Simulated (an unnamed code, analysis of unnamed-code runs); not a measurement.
## Ag_Ca (0) in a 64-atom cell of CaO (Fm-3m)

How does the lattice of CaO (Fm-3m) respond to Ag_Ca at charge 0, and which states lie at the filling edge? The model is a cell of 64 host atoms with 1 Ca taken out and 1 Ag put in.

Calculated with the unnamed code; plane-wave PAW DFT, LDA; relaxation and single points of a defect supercell.

## 1. The starting structure

The cell holds 64 atoms: 31 Ca, 32 O and 1 Ag. Cell: a = 9.416 Å, b = 9.416 Å, c = 9.416 Å, α = 90.0°, β = 90.0°, γ = 90.0°. It derives from CaO (space group Fm-3m). Nearest the centre at fractional (0.500, 0.500, 0.500): Ag57 at 0.00 Å, O63 at 2.35 Å, O62 at 2.35 Å, O61 at 2.35 Å, O31 at 2.35 Å, O46 at 2.35 Å, O53 at 2.35 Å, Ca58 at 3.33 Å.

Screening for the image-charge correction: ε∞ = 3.86, ε0 = 15.75, from a response run on this crystal (DFPT, PBEsol) at that run's own cell.

The cell's shortest repeat is 9.4 Å.

The total moment is held at 1 μB.

## 2. Relaxation, LDA

Each atom starts 0.05 Å or so off its site in a random direction: a symmetric start keeps its symmetry, and would miss off-centre moves and Jahn–Teller distortions. Forces are taken at the zone centre alone. The electron count is odd, so at least one spin is unpaired; this run locks the moment at 1 μB.

File q0_M1.relax_smeared/input.yaml:

```yaml
crystal:
  lattice:
    - [9.41582367, 0.0, 0.0]
    - [0.0, 9.41582367, 0.0]
    - [0.0, 0.0, 9.41582367]
  atoms:
    - { symbol: Ca, position: [0.0, 0.0, 0.0] }
    - { symbol: Ca, position: [0.0, 0.25, 0.25] }
    - { symbol: Ca, position: [0.25, 0.0, 0.25] }
    - { symbol: Ca, position: [0.25, 0.25, 0.0] }
    - { symbol: O, position: [0.0, 0.0, 0.25] }
    - { symbol: O, position: [0.0, 0.25, 0.0] }
    - { symbol: O, position: [0.25, 0.0, 0.0] }
    - { symbol: O, position: [0.25, 0.25, 0.25] }
    - { symbol: Ca, position: [0.0, 0.0, 0.5] }
    - { symbol: Ca, position: [0.0, 0.25, 0.75] }
    - { symbol: Ca, position: [0.25, 0.0, 0.75] }
    - { symbol: Ca, position: [0.25, 0.25, 0.5] }
    - { symbol: O, position: [0.0, 0.0, 0.75] }
    - { symbol: O, position: [0.0, 0.25, 0.5] }
    - { symbol: O, position: [0.25, 0.0, 0.5] }
    - { symbol: O, position: [0.25, 0.25, 0.75] }
    - { symbol: Ca, position: [0.0, 0.5, 0.0] }
    - { symbol: Ca, position: [0.0, 0.75, 0.25] }
    - { symbol: Ca, position: [0.25, 0.5, 0.25] }
    - { symbol: Ca, position: [0.25, 0.75, 0.0] }
    - { symbol: O, position: [0.0, 0.5, 0.25] }
    - { symbol: O, position: [0.0, 0.75, 0.0] }
    - { symbol: O, position: [0.25, 0.5, 0.0] }
    - { symbol: O, position: [0.25, 0.75, 0.25] }
    - { symbol: Ca, position: [0.0, 0.5, 0.5] }
    - { symbol: Ca, position: [0.0, 0.75, 0.75] }
    - { symbol: Ca, position: [0.25, 0.5, 0.75] }
    - { symbol: Ca, position: [0.25, 0.75, 0.5] }
    - { symbol: O, position: [0.0, 0.5, 0.75] }
    - { symbol: O, position: [0.0, 0.75, 0.5] }
    - { symbol: O, position: [0.25, 0.5, 0.5] }
    - { symbol: O, position: [0.25, 0.75, 0.75] }
    - { symbol: Ca, position: [0.5, 0.0, 0.0] }
    - { symbol: Ca, position: [0.5, 0.25, 0.25] }
    - { symbol: Ca, position: [0.75, 0.0, 0.25] }
    - { symbol: Ca, position: [0.75, 0.25, 0.0] }
    - { symbol: O, position: [0.5, 0.0, 0.25] }
    - { symbol: O, position: [0.5, 0.25, 0.0] }
    - { symbol: O, position: [0.75, 0.0, 0.0] }
    - { symbol: O, position: [0.75, 0.25, 0.25] }
    - { symbol: Ca, position: [0.5, 0.0, 0.5] }
    - { symbol: Ca, position: [0.5, 0.25, 0.75] }
    - { symbol: Ca, position: [0.75, 0.0, 0.75] }
    - { symbol: Ca, position: [0.75, 0.25, 0.5] }
    - { symbol: O, position: [0.5, 0.0, 0.75] }
    - { symbol: O, position: [0.5, 0.25, 0.5] }
    - { symbol: O, position: [0.75, 0.0, 0.5] }
    - { symbol: O, position: [0.75, 0.25, 0.75] }
    - { symbol: Ca, position: [0.5, 0.5, 0.0] }
    - { symbol: Ca, position: [0.5, 0.75, 0.25] }
    - { symbol: Ca, position: [0.75, 0.5, 0.25] }
    - { symbol: Ca, position: [0.75, 0.75, 0.0] }
    - { symbol: O, position: [0.5, 0.5, 0.25] }
    - { symbol: O, position: [0.5, 0.75, 0.0] }
    - { symbol: O, position: [0.75, 0.5, 0.0] }
    - { symbol: O, position: [0.75, 0.75, 0.25] }
    - { symbol: Ag, position: [0.5, 0.5, 0.5] }
    - { symbol: Ca, position: [0.5, 0.75, 0.75] }
    - { symbol: Ca, position: [0.75, 0.5, 0.75] }
    - { symbol: Ca, position: [0.75, 0.75, 0.5] }
    - { symbol: O, position: [0.5, 0.5, 0.75] }
    - { symbol: O, position: [0.5, 0.75, 0.5] }
    - { symbol: O, position: [0.75, 0.5, 0.5] }
    - { symbol: O, position: [0.75, 0.75, 0.75] }
  host:
    repeats: [2, 2, 2]
    atoms:
      - { symbol: Ca, position: [0.0, 0.0, 0.0] }
      - { symbol: Ca, position: [0.0, 0.5, 0.5] }
      # ... 6 more atoms of the perfect host
basis:
  ecutwfc: 420
  xc_grid: 2
hamiltonian:
  xc: lda
kpoints:
  mp_grid: { grid: [1, 1, 1] }
magnetization:
  spin_polarized: true
  initial_magnetization: 1
  spin_locking: { lock_magnetization: hard }
scf:
  occupations: { method: fermi_dirac, width: 0.01 }
  max_iter: 60
output:
  forces: true
  charged_corrections:
    epsilon: 3.86
    static_epsilon: 15.75
    defect_position: [0.5, 0.5, 0.5]
relax:
  f_tol: 0.01
  max_steps: 80
  random_displacement: { amplitude: 0.05, seed: 8678 }
checkpoint:
  write: "../q0_M1.relax_smeared.run"
  compress: false
  write_wavefunctions: true
  write_every: 100000
```

Launch:

```console
> dft run input.yaml --threads 8 --pin off --max-ram 14131MiB --backend cpu --events-out ev --progress --plain --runs-dir out
```

Numbers of over 12 decimals in the logs are rounded to 6 here.

The log of the run:

```text
[... repeated set-up lines and file paths are left out, and long positions are rounded to six places ...]
Engine: dft, aarch64-unknown-linux-gnu
Pseudopotentials: kind: paw
Pseudopotential: Ca, paw, valence charge 10, recommended cutoff 420 eV (normal), Ca.paw
Pseudopotential: O, paw, valence charge 6, recommended cutoff 420 eV (normal), O.paw
Pseudopotential: Ag, paw, valence charge 19, recommended cutoff 420 eV (normal), Ag.paw
Functional definition: SPW92
  exchange = slater_x
  correlation = pw_c
Crystal: 64 atoms, lattice volume = 834.786 Å³
Basis set: ecut = 420 eV, 16279 PW (Γ), exchange–correlation on 128×128×128 points (8 copies of the dense FFT grid, shifted against one another)
Bands: 325, of which v1, the nominal top of the filled ones, is band 261 counted from 1 (260 counted from 0)
Symmetry: 1 space group operations
k-points: 1
Non-local potential: Ca, projectors of the file, l = 0: 3, l = 1: 2, l = 2: 2
Non-local potential: O, projectors of the file, l = 0: 2, l = 1: 2, l = 2: 1
Non-local potential: Ag, projectors of the file, l = 0: 3, l = 1: 2, l = 2: 2, l = 3: 1
PAW form: soft (Blöchl's): semilocal exchange-correlation on the pseudo side does not see the compensation charge
PAW frozen core: Ca, regenerated for the run's functional, and the local potential with it (the file was generated under x = pbe(κ = 0.804, μ = 0.219515), c = pbe(β = 0.066725))
PAW frozen core: O, regenerated for the run's functional, and the local potential with it (the file was generated under x = pbe(κ = 0.804, μ = 0.219515), c = pbe(β = 0.066725))
PAW frozen core: Ag, regenerated for the run's functional, and the local potential with it (the file was generated under x = pbe(κ = 0.804, μ = 0.219515), c = pbe(β = 0.066725))
PAW one-centre angular grid: Ca, 110 points (default); XC on 64 Gauss nodes
PAW one-centre angular grid: O, 110 points (default); XC on 64 Gauss nodes
PAW one-centre angular grid: Ag, 590 points (default); XC on 64 Gauss nodes
Initial density: superposition of atomic densities (chi_scale 0.1, normalization cell, long waves kept (reshape's long-wave potential 0.35 eV rms))
Starting moments: Σ|m| = 1 μB on 64 of 64 sites
Initial wavefunctions: pseudopotential atomic-orbital guess
Functional: x = slater, c = lda
SCF iter   1: F=—  HF=-80343.007196 eV  |F-HF|=—  |Δ(HF+E_count)|=         —  Δρ=1.02e-1 (↑1.02e-1 ↓1.01e-1)  dr2=8.58e2  dr2_m=9.04e-3  M=1.000 μB ∫|m|=1.002 μB  β_m=0.30  ethr=3.10e-3  ⟨swp⟩=9.0  Hψ=3336  notcnv=0  defer=48
preconditioner: auto → Resta (q_TF=auto, 2.522 Å⁻¹)  ε∞=3.8  [insulator: Δε(μ)=0.024 eV  Ē_g=16.438 eV  σ=0.010 eV  W_gap=0.53  n_scr=250 (ndim 8)  ℏωp=27.3 eV  f_vac=0.000  D(μ)=59.41/eV (n_scr^D=618)  ε∞_Penn≈3.8]
spin=Collinear: Resta preconditioning applied to the charge; magnetization (m = ρ↑ − ρ↓) channel mixes plain (no charge-response kernel on spin).
SCF iter   2: F=—  HF=-80310.353517 eV  |F-HF|=—  |Δ(HF+E_count)|=    3.27e1  Δρ=4.41e-2 (↑4.28e-2 ↓4.41e-2)  dr2=7.37e1  dr2_m=6.45e-2  M=1.000 μB ∫|m|=1.014 μB  β_m=0.27  ethr=3.10e-3  ⟨swp⟩=4.5  Hψ=2519  notcnv=0  defer=108
SCF iter   3: F=—  HF=-80297.416516 eV  |F-HF|=—  |Δ(HF+E_count)|=    1.29e1  Δρ=2.97e-2 (↑2.88e-2 ↓2.97e-2)  dr2=3.61e1  dr2_m=2.32e-2  M=1.000 μB ∫|m|=1.019 μB  β_m=0.64  ethr=3.10e-3  ⟨swp⟩=5.0  Hψ=1284  notcnv=0  defer=120
SCF iter   4: F=—  HF=-80289.234763 eV  |F-HF|=—  |Δ(HF+E_count)|=    8.18e0  Δρ=2.23e-2 (↑8.99e-3 ↓2.23e-2)  dr2=9.88e0  dr2_m=5.61e-1  M=1.000 μB ∫|m|=1.241 μB  β_m=0.80  ethr=3.10e-3  ⟨swp⟩=4.0  Hψ=1334  notcnv=0  defer=110
SCF iter   5: F=—  HF=-80287.955246 eV  |F-HF|=—  |Δ(HF+E_count)|=    1.28e0  Δρ=1.65e-2 (↑6.76e-3 ↓1.65e-2)  dr2=2.69e0  dr2_m=4.29e-1  M=1.000 μB ∫|m|=1.146 μB  β_m=0.69  ethr=1.90e-3  ⟨swp⟩=2.0  Hψ=1288  notcnv=0  defer=110
SCF iter   6: F=—  HF=-80287.660240 eV  |F-HF|=—  |Δ(HF+E_count)|=   2.95e-1  Δρ=7.56e-3 (↑3.78e-3 ↓7.56e-3)  dr2=9.74e-1  dr2_m=9.84e-2  M=1.000 μB ∫|m|=1.129 μB  β_m=0.58  ethr=5.17e-4  ⟨swp⟩=2.0  Hψ=1144  notcnv=0  defer=110
SCF iter   7: F=—  HF=-80287.579717 eV  |F-HF|=—  |Δ(HF+E_count)|=   8.05e-2  Δρ=3.04e-3 (↑3.04e-3 ↓2.70e-3)  dr2=4.81e-1  dr2_m=2.01e-2  M=1.000 μB ∫|m|=1.105 μB  β_m=0.63  ethr=1.87e-4  ⟨swp⟩=2.0  Hψ=929  notcnv=0  defer=110
SCF iter   8: F=—  HF=-80287.551040 eV  |F-HF|=—  |Δ(HF+E_count)|=   2.87e-2  Δρ=6.03e-3 (↑1.99e-3 ↓6.03e-3)  dr2=4.87e-1  dr2_m=6.48e-2  M=1.000 μB ∫|m|=1.108 μB  β_m=0.49  ethr=9.23e-5  ⟨swp⟩=2.0  Hψ=918  notcnv=0  defer=110
SCF iter   9: F=—  HF=-80287.521486 eV  |F-HF|=—  |Δ(HF+E_count)|=   2.96e-2  Δρ=3.64e-3 (↑1.47e-3 ↓3.64e-3)  dr2=2.44e-1  dr2_m=2.61e-2  M=1.000 μB ∫|m|=1.103 μB  β_m=0.41  ethr=9.23e-5  ⟨swp⟩=2.0  Hψ=865  notcnv=0  defer=110
SCF iter  10: F=—  HF=-80287.485767 eV  |F-HF|=—  |Δ(HF+E_count)|=   3.57e-2  Δρ=6.03e-3 (↑4.01e-4 ↓6.03e-3)  dr2=2.19e-1  dr2_m=6.78e-2  M=1.000 μB ∫|m|=1.100 μB  β_m=0.40  ethr=4.68e-5  ⟨swp⟩=18.0  Hψ=2023  notcnv=0  defer=114
SCF iter  11: F=—  HF=-80287.478643 eV  |F-HF|=—  |Δ(HF+E_count)|=   7.12e-3  Δρ=2.15e-3 (↑3.69e-4 ↓2.15e-3)  dr2=4.33e-2  dr2_m=8.15e-3  M=1.000 μB ∫|m|=1.100 μB  β_m=0.40  ethr=4.21e-5  ⟨swp⟩=2.5  Hψ=916  notcnv=0  defer=110
SCF iter  12: F=—  HF=-80287.475419 eV  |F-HF|=—  |Δ(HF+E_count)|=   3.22e-3  Δρ=5.58e-4 (↑1.83e-4 ↓5.58e-4)  dr2=5.18e-3  dr2_m=5.37e-4  M=1.000 μB ∫|m|=1.099 μB  β_m=0.50  ethr=8.31e-6  ⟨swp⟩=3.5  Hψ=576  notcnv=0  defer=110
SCF iter  13: F=—  HF=-80287.474541 eV  |F-HF|=—  |Δ(HF+E_count)|=   8.79e-4  Δρ=5.01e-4 (↑8.61e-5 ↓5.01e-4)  dr2=1.84e-3  dr2_m=4.60e-4  M=1.000 μB ∫|m|=1.100 μB  β_m=0.55  ethr=9.94e-7  ⟨swp⟩=5.0  Hψ=770  notcnv=0  defer=110
SCF iter  14: F=—  HF=-80287.476715 eV  |F-HF|=—  |Δ(HF+E_count)|=   2.17e-3  Δρ=2.18e-4 (↑5.08e-5 ↓2.18e-4)  dr2=3.42e-4  dr2_m=8.31e-5  M=1.000 μB ∫|m|=1.100 μB  β_m=0.55  ethr=3.53e-7  ⟨swp⟩=2.0  Hψ=759  notcnv=0  defer=110
SCF iter  15: F=—  HF=-80287.476689 eV  |F-HF|=—  |Δ(HF+E_count)|=   2.58e-5  Δρ=4.44e-5 (↑1.83e-5 ↓4.44e-5)  dr2=2.45e-5  dr2_m=2.96e-6  M=1.000 μB ∫|m|=1.101 μB  β_m=0.57  ethr=6.56e-8  ⟨swp⟩=2.0  Hψ=796  notcnv=0  defer=110
SCF iter  16: F=—  HF=-80287.476687 eV  |F-HF|=—  |Δ(HF+E_count)|=   1.39e-6  Δρ=2.93e-5 (↑1.05e-5 ↓2.93e-5)  dr2=9.33e-6  dr2_m=1.33e-6  M=1.000 μB ∫|m|=1.101 μB  β_m=0.53  ethr=4.71e-9  ⟨swp⟩=2.0  Hψ=801  notcnv=0  defer=110
SCF iter  17: F=—  HF=-80287.476687 eV  |F-HF|=—  |Δ(HF+E_count)|=   6.54e-7  Δρ=9.70e-6 (↑3.59e-6 ↓9.70e-6)  dr2=8.64e-7  dr2_m=1.59e-7  M=1.000 μB ∫|m|=1.101 μB  β_m=0.57  ethr=4.80e-10  ⟨swp⟩=2.0  Hψ=1535  notcnv=0
[...]
relax step  14: F+E_penalty+E_count = -80288.24607720 eV  Δ(F+E_penalty+E_count) = +3.584e-4 eV  max|allowed force component| = 6.244e-2 eV/Å  Δτ_max = 0.0198 Å  (7 SCF iters, dr2 threshold 3.12e-6 eV, rejected (line search))
relax step  15: F+E_penalty+E_count = -80288.24640178 eV  Δ(F+E_penalty+E_count) = +3.380e-5 eV  max|allowed force component| = 4.342e-2 eV/Å  Δτ_max = 0.0096 Å  (9 SCF iters, rejected (line search))
relax step  16: F+E_penalty+E_count = -80288.24643561 eV  Δ(F+E_penalty+E_count) = -2.832e-8 eV  max|allowed force component| = 5.601e-2 eV/Å  Δτ_max = 0.0000 Å  (8 SCF iters, accepted)
relax step  17: F+E_penalty+E_count = -80288.19743317 eV  Δ(F+E_penalty+E_count) = +4.900e-2 eV  max|allowed force component| = 2.719e-1 eV/Å  Δτ_max = 0.0499 Å  (11 SCF iters, dr2 threshold 3.14e-6 eV, rejected (line search))
SCF iter   1: F=—  HF=-80288.260861 eV  |F-HF|=—  |Δ(HF+E_count)|=         —  Δρ=2.24e-3 (↑1.11e-3 ↓2.24e-3)  dr2=7.68e-2  dr2_m=7.08e-3  M=1.000 μB ∫|m|=1.106 μB  β_m=0.30  ethr=7.86e-4  ⟨swp⟩=6.0  Hψ=1707  notcnv=0  defer=8
SCF iter   2: F=—  HF=-80288.250867 eV  |F-HF|=—  |Δ(HF+E_count)|=   9.99e-3  Δρ=1.04e-3 (↑7.21e-4 ↓1.04e-3)  dr2=1.97e-2  dr2_m=1.32e-3  M=1.000 μB ∫|m|=1.106 μB  β_m=0.38  ethr=1.47e-5  ⟨swp⟩=2.0  Hψ=959  notcnv=0  defer=114
SCF iter   3: F=—  HF=-80288.247066 eV  |F-HF|=—  |Δ(HF+E_count)|=   3.80e-3  Δρ=8.14e-4 (↑3.63e-4 ↓8.14e-4)  dr2=8.21e-3  dr2_m=1.01e-3  M=1.000 μB ∫|m|=1.106 μB  β_m=0.40  ethr=3.78e-6  ⟨swp⟩=2.0  Hψ=994  notcnv=0  defer=114
SCF iter   4: F=—  HF=-80288.245619 eV  |F-HF|=—  |Δ(HF+E_count)|=   1.45e-3  Δρ=2.83e-4 (↑1.60e-4 ↓2.83e-4)  dr2=9.74e-4  dr2_m=9.83e-5  M=1.000 μB ∫|m|=1.107 μB  β_m=0.41  ethr=1.58e-6  ⟨swp⟩=2.0  Hψ=1026  notcnv=0  defer=114
SCF iter   5: F=—  HF=-80288.245474 eV  |F-HF|=—  |Δ(HF+E_count)|=   1.45e-4  Δρ=8.76e-5 (↑7.34e-5 ↓8.76e-5)  dr2=1.33e-4  dr2_m=6.09e-6  M=1.000 μB ∫|m|=1.107 μB  β_m=0.57  ethr=1.87e-7  ⟨swp⟩=2.0  Hψ=737  notcnv=0  defer=114
SCF iter   6: F=—  HF=-80288.245434 eV  |F-HF|=—  |Δ(HF+E_count)|=   4.01e-5  Δρ=2.80e-5 (↑2.26e-5 ↓2.80e-5)  dr2=1.87e-5  dr2_m=3.30e-7  M=1.000 μB ∫|m|=1.107 μB  β_m=0.54  ethr=2.55e-8  ⟨swp⟩=2.0  Hψ=1055  notcnv=0  defer=114
SCF iter   7: F=—  HF=-80288.247783 eV  |F-HF|=—  |Δ(HF+E_count)|=   2.35e-3  Δρ=1.47e-5 (↑1.01e-5 ↓1.47e-5)  dr2=3.60e-6  dr2_m=2.06e-7  M=1.000 μB ∫|m|=1.107 μB  β_m=0.62  ethr=3.59e-9  ⟨swp⟩=2.0  Hψ=801  notcnv=0  defer=114
SCF iter   8: F=—  HF=-80288.247783 eV  |F-HF|=—  |Δ(HF+E_count)|=   1.55e-7  Δρ=7.27e-6 (↑4.83e-6 ↓7.27e-6)  dr2=1.02e-6  dr2_m=3.91e-8  M=1.000 μB ∫|m|=1.107 μB  β_m=0.55  ethr=6.90e-10  ⟨swp⟩=2.0  Hψ=1054  notcnv=0  defer=114
iter 9 did not close the SCF: its close was put off for a magnetic moment that had not settled (scf_convergence_deferred on its scf_iter line)
SCF iter   9: F=-80288.247783 eV  HF=-80288.247783 eV  |F-HF|=2.48e-8  |Δ(HF+E_count)|=   1.38e-7  Δρ=1.85e-6 (↑1.53e-6 ↓1.85e-6)  dr2=6.52e-8  dr2_m=3.42e-9  M=1.000 μB ∫|m|=1.107 μB  β_m=0.60  ethr=1.92e-11  ⟨swp⟩=2.0  Hψ=1889  notcnv=0
SCF iter  10: F=-80288.247783 eV  HF=-80288.247783 eV  |F-HF|=9.63e-9  |Δ(HF+E_count)|=  2.62e-10  Δρ=8.95e-7 (↑6.67e-7 ↓8.95e-7)  dr2=1.67e-8  dr2_m=5.69e-10  M=1.000 μB ∫|m|=1.107 μB  ethr=1.25e-11  ⟨swp⟩=1.0  Hψ=1712  notcnv=0
SCF 18 converged in 10 iterations: F = -80288.247783 eV  dr2 = 1.67e-8
relax step  18: F+E_penalty+E_count = -80288.24778286 eV  Δ(F+E_penalty+E_count) = -1.347e-3 eV  max|allowed force component| = 6.327e-3 eV/Å  Δτ_max = 0.0090 Å  (10 SCF iters, accepted)
NSCF: frozen V_eff on 1 k-points
the band table was solved once a step of the walk had ended and its energy, with any forces and stress, was formed, with the checks that follow a solve (2564 applications of the Hamiltonian). They found nothing against the state; [...]
SCF converged after 10 iterations
Stability checked in part: among states of this total moment the steps that led to this state did not find it unstable. No probe was made; neither looks for a lower state of another moment (fixed_total_moment; see scf.lower_state_search)
Magnetization: 1.0000 μB (261.0000 up, 260.0000 down)
Absolute magnetization: 1.1071 μB (∫|ρ↑−ρ↓|, with the PAW one-centre terms)
Spin contamination: 0.0011 ħ² per cell (⟨S²⟩ above its minimum at these occupations)
Per-site moments (μB) at R_I (Å): [(5.294088993414033e-6, 0.968092), (-1.3754335295655218e-5, 0.968085), (-1.3752869412987045e-5, 0.968108), [... 61 left out ...]
Free energy (F): -80288.247783 eV
Harris-Foulkes:  -80288.247783 eV  (|F-HF|=9.63e-9)
Internal energy: -80288.247782 eV  (E = F + TS)
E sigma→0 (E₀):  -80288.247782 eV
Entropy (-TS):   -0.000001 eV (-0.000 meV/atom)
Fermi energy:    8.477937 (↑ 9.922508, ↓ 8.477937) eV
--- Per-component energies (eV) ---
  E_band       = -3154.054921
  E_kinetic    = 14834.339315
  E_local      = -30153.253374  (includes V_loc(G=0)·N_el)
  E_nonlocal   = 3766.011431
  E_hartree    = 10310.685249
  E_xc         = -6771.215016
  E_vxc        = -8587.874458  (∫ρ·V_xc dr)
  E_paw        = -33784.567600  (= ΣΔE_a)
  E_vpaw       = -3634.724178  (= ΣTr[D̂ρ^β])
  E_aug_tail   = 0.079934  (compensation charges beyond the density's cutoff)
  E_ewald      = -38502.932156
  E_core_change = 12.604434  (= ΣΔE_core)
  E_smearing   = -0.000001  (= −TS)
  E_closure    = -0.000000  (closes the sum)
  Σ components = -80288.247783   (vs F -80288.247783, Δ=0.00e0)
--- Forces (eV/Å), atoms counted from 1 ---
  atom   1  Ca     0.00003800     0.00018923    -0.00007181
  atom   2  Ca    -0.00013194     0.00061946     0.00312117
  [... 9 atoms left out ...]
  atom  12  Ca     0.00124599    -0.00143623     0.00002125
  [... 18 atoms left out ...]
  atom  31  O      0.00385111    -0.00000539     0.00012694
  [... 2 atoms left out ...]
  atom  34  Ca     0.00023589    -0.00062097     0.00313327
  [... 7 atoms left out ...]
  atom  42  Ca    -0.00014652    -0.00039308    -0.00303654
  [... 3 atoms left out ...]
  atom  46  O      0.00008690     0.00632717     0.00006367
  [... 6 atoms left out ...]
  atom  53  O      0.00008219     0.00025522     0.00545695
  [... 3 atoms left out ...]
  atom  57  Ag     0.00005904    -0.00020514    -0.00013114
  [... 3 atoms left out ...]
  atom  61  O     -0.00021936     0.00019083    -0.00556805
  atom  62  O      0.00011613    -0.00577879     0.00008305
  atom  63  O     -0.00399367    -0.00021128    -0.00025465
  [... 1 atom left out ...]
  max |Σ_I F_I| component: 5.33e-5 eV/Å
--- Band table (eV) ---
  k-point 0 ↑: bands = ["-82.2344", "-46.1650", "-45.5837", "-45.5814", [... 317 left out ...] "16.0762", "16.0787", "16.1001", "16.1001"]
  k-point 0 ↓: bands = ["-81.9133", "-45.6595", "-45.3575", "-45.3563", [... 317 left out ...] "16.0755", "16.0807", "16.1051", "16.1052"]
--- Relaxed structure (18 steps of the walk, 15 accepted, 0 SCFs on fresh bases) ---
  F+E_penalty+E_count = -80288.24778286 eV   max|allowed force component| = 6.327e-3 eV/Å
  atoms:
    - { symbol: Ca, position: [0.000616, -6.792975127271597e-6, 0.000124] }
    - { symbol: Ca, position: [0.000617, 0.249888, 0.250877] }
    [... 9 atoms left out ...]
    - { symbol: Ca, position: [0.252853, 0.252258, 0.500124] }
    [... 18 atoms left out ...]
    - { symbol: O, position: [0.241944, 0.499994, 0.500121] }
    [... 2 atoms left out ...]
    - { symbol: Ca, position: [0.500615, 0.249797, 0.253323] }
    [... 7 atoms left out ...]
    - { symbol: Ca, position: [0.500617, 0.249795, 0.746923] }
    [... 3 atoms left out ...]
    - { symbol: O, position: [0.500616, 0.241374, 0.500123] }
    [... 6 atoms left out ...]
    - { symbol: O, position: [0.500615, 0.499990, 0.261373] }
    [... 3 atoms left out ...]
    - { symbol: Ag, position: [0.500614, 0.499998, 0.500127] }
    [... 3 atoms left out ...]
    - { symbol: O, position: [0.500621, 0.499991, 0.738877] }
    - { symbol: O, position: [0.500614, 0.758599, 0.500122] }
    - { symbol: O, position: [0.759292, 0.499998, 0.500128] }
    [... 1 atom left out ...]
```

Run time: 3.9 min. Hardware: 8 threads of Arm Neoverse N1, shared host; peak memory 1.8 GiB.

(Part 1 of 2 ends here.)

[Logs are printed without paths, hosts, clocks, repeated set-up lines and the standing remarks that a program may print on its own settings, such as how far it seeks lower states.]

[Hosts, paths, dates, database ids (printed as entryN), source tags and the programs' standing remarks are cut or masked in the printed files.]

[A defect's name tells the site on which it was built; relaxed atoms can leave that site.]

[For some hosts the program warned that the k-mesh of the response run may be too coarse for force constants and the static dielectric constant; such warnings are not shown here.]
